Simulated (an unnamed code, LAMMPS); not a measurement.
# Which site? a vacancy of O in amorphous ZrO2 (84 atoms): runs compared

At which site of amorphous ZrO2 (84 atoms) does a vacancy of O cost least, and what about the site decides it?

Computed with the unnamed code: Kohn-Sham DFT, PBE, PAW (set soft_2), plane waves.

## (1) The cell as built

The cell holds 84 atoms: 28 Zr and 56 O. Its edges and angles: a = 10.328 Å, b = 10.328 Å, c = 10.328 Å, α = 90.0°, β = 90.0°, γ = 90.0°. 84 atoms (28 Zr, 56 O) placed at random at 5.2 g/cm³, melted at 5000 K for 10 ps at fixed volume with the Morse and Coulomb pair potential with partial charges (Pedone, Malavasi, Menziani, Cormack and Segre, J. Phys. Chem. B 110, 11780 (2006)). Quenched from 5000 K to 300 K at 50 K/ps and fixed volume, held 5 ps, then minimised at fixed cell.

What the set-up can't give: The quench rate of 50 K/ps far exceeds what a furnace or splat quench reaches, so expect more defects and frozen-in strain than in a real sample. The network of bonds at the start is that of the classical potential that made the cell, and needn't be the one that DFT or experiment would give. Sampling is at Γ alone, for a cell whose shortest periodic width is 10 Å.

## (2) The reference run

The reference is a single point at the end of the relaxation.

Every defect cell starts from the geometry of this run and is relaxed in the fixed cell.

Its input, with most atom lines left out:

```yaml
crystal:
  lattice:
    - [10.3283, 0.0, 0.0]
    - [0.0, 10.3283, 0.0]
    - [0.0, 0.0, 10.3283]
  atoms:
    - { symbol: Zr, position: [0.82325, 0.6182, 0.72736] }
    - { symbol: Zr, position: [0.80195, 0.29292, 0.74249] }
    - { symbol: Zr, position: [0.39843, 0.14975, 0.76799] }
    - { symbol: Zr, position: [0.23293, 0.70466, 0.91041] }
    - { symbol: Zr, position: [0.01044, 0.47862, 0.14419] }
    - { symbol: Zr, position: [0.48566, 0.16248, 0.1405] }
    - { symbol: Zr, position: [0.73272, 0.96066, 0.28356] }
    [... atom lines 8 to 84 left out ...]
kpoints:
  mp_grid: { grid: [1, 1, 1] }
hamiltonian:
  xc: pbe
scf:
  occupations: { method: fermi_dirac, width: 0.025 }
output:
  forces: true
  stress: true
  populations: true
  dos:
    method: { smearing: { sigma: 0.08 } }
    de: 0.1
    projected: { site_lists: { O: [O], Zr: [Zr] } }
  eigenvalues: true
  write_density: true
  write_potential: true
  volumetric_format: npy
```

| Quantity | Value |
| --- | --- |
| free energy per atom | -1774.5141 eV/atom |
| r.m.s. force component | 0.00811 eV/Å |
| pressure | -3.033 GPa |

Filled and empty levels are parted by 3.65 eV (at Γ alone); a semilocal functional tends to put such gaps too low. In a disordered cell it changes from sample to sample, and tail or defect levels can set it.

## (3) The runs

Each row is one run, on 4 threads of Intel Xeon at 2.50GHz (Skylake/Cascade Lake), shared host. The free energy is the program's total, comparable only between runs with the same functional, potentials and atoms.

| run | atoms | outcome | ionic steps, all passes | free energy (eV) | time | host memory (GiB) |
| --- | --- | --- | --- | --- | --- | --- |
| Single point at the start | 84 | converged | - | -149057.367 | 100 s | 1.6 |
| Relaxation | 84 | converged | 8 | -149059.183 | 8.2 min | 1.5 |
| Single point at the relaxed geometry | 84 | converged | - | -149059.183 | 2.1 min | 1.6 |
| Vacancy of O, site O36 | 83 | converged | 8 | -148488.134 | 12 min | 1.6 |
| Vacancy of O, site O74 | 83 | converged | 5 | -148488.074 | 6.6 min | 1.6 |
| Vacancy of O, site O43 | 83 | converged | 17 | -148488.034 | 21 min | 1.6 |
| Vacancy of O, site O67 | 83 | converged | 8 | -148488.493 | 11 min | 1.6 |
| Vacancy of O, site O66 | 83 | converged | 9 | -148487.988 | 9.9 min | 1.6 |
| Vacancy of O, site O75 | 83 | converged | 9 | -148487.904 | 5.6 min | 1.6 |
| Vacancy of O, site O46 | 83 | converged | 12 | -148488.474 | 6.6 min | 1.6 |
| Vacancy of O, site O82 | 83 | converged | 11 | -148487.966 | 5.9 min | 1.6 |

The surroundings of site O67, the cheapest one, after relaxation: 10 atoms, nearest first, with positions taken from that point. Atoms keep their numbers of the cell before the removal, where the removed atom was number 67.

| atom | x | y | z | distance (Å) | bonds |
| --- | --- | --- | --- | --- | --- |
| Zr15 | 2.02 | 0.27 | -0.37 | 2.07 | 5 |
| Zr14 | -0.87 | -0.38 | -1.94 | 2.16 | 5 |
| Zr1 | -1.68 | -0.78 | 1.28 | 2.25 | 5 |
| O47 | 1.79 | -0.97 | 1.48 | 2.52 | 3 |
| O70 | -2.24 | -1.00 | -0.70 | 2.55 | 2 |
| O46 | 1.14 | 0.12 | -2.28 | 2.55 | 3 |
| O54 | -0.47 | -2.50 | 1.10 | 2.77 | 3 |
| O56 | 0.32 | 2.68 | 0.66 | 2.78 | 3 |
| O30 | -1.48 | 1.55 | -1.98 | 2.92 | 3 |
| O75 | -2.53 | 1.20 | 0.97 | 2.97 | 3 |

The column of bonds counts only the pairs O-Zr within 2.82 Å; other neighbours, such as metal atoms beside each other in a compound, aren't counted, and periodic images can show an atom twice.

## (4) The sites compared

All these cells hold the same atoms, so their energies can be compared with no chemical potential.

| site | neighbours | mean distance (Å) | atoms within 6 Å | energy over the best site (eV) | before relaxation (eV) | gain on relaxing (eV) |
| --- | --- | --- | --- | --- | --- | --- |
| O67 | Zr3 | 2.11 | 72 | 0.00 | 0.00 | 0.20 |
| O46 | Zr3 | 2.14 | 67 | 0.02 | 0.05 | 0.23 |
| O36 | Zr2 | 2.07 | 71 | 0.36 | 0.47 | 0.31 |
| O74 | Zr4 | 2.26 | 70 | 0.42 | 0.31 | 0.09 |
| O43 | Zr3 | 2.13 | 72 | 0.46 | 0.41 | 0.16 |
| O66 | Zr3 | 2.14 | 71 | 0.50 | 0.52 | 0.21 |
| O82 | Zr3 | 2.13 | 69 | 0.53 | 0.47 | 0.14 |
| O75 | Zr3 | 2.18 | 73 | 0.59 | 0.57 | 0.18 |

Neighbours are those of the relaxed host within 2.82 Å (O-Zr); other pairs aren't counted.

## (5) Outcome

The cheapest site is O67 (3 neighbours, Zr3); the dearest, O75 (3 neighbours, Zr3), costs 0.59 eV more. O46 lies within 0.02 eV of the cheapest, a tie at this tolerance. By coordination the energies over the best site are 0.36 eV with 2 neighbours, 0.00 to 0.59 eV with 3 neighbours and 0.42 eV with 4 neighbours. Relaxation gains 0.092 to 0.31 eV and leaves the best site the same.

**Limits.** Defects are neutral and interact with their images. The defect cells ran without spin polarisation, so cut bonds can't carry moments. In a disordered cell the relaxation can also rearrange atoms far from the site. Only 8 of the 56 O sites were tried; unless symmetry makes the others alike to these, a cheaper one may exist. The stress is far from hydrostatic: its diagonal is -5.0, -2.4, -1.6 GPa, compression counted positive. The pressure of -3.0 GPa says that the cell would shrink at this level of theory.

The DFT runs together took 89 min of wall time.

[Logs are printed without paths, hosts, clocks, repeated set-up lines and the standing remarks that a program may print on its own settings, such as how far it seeks lower states.]

[Hosts, paths, dates, database ids (printed as entryN), source tags and the programs' standing remarks are cut or masked in the printed files.]
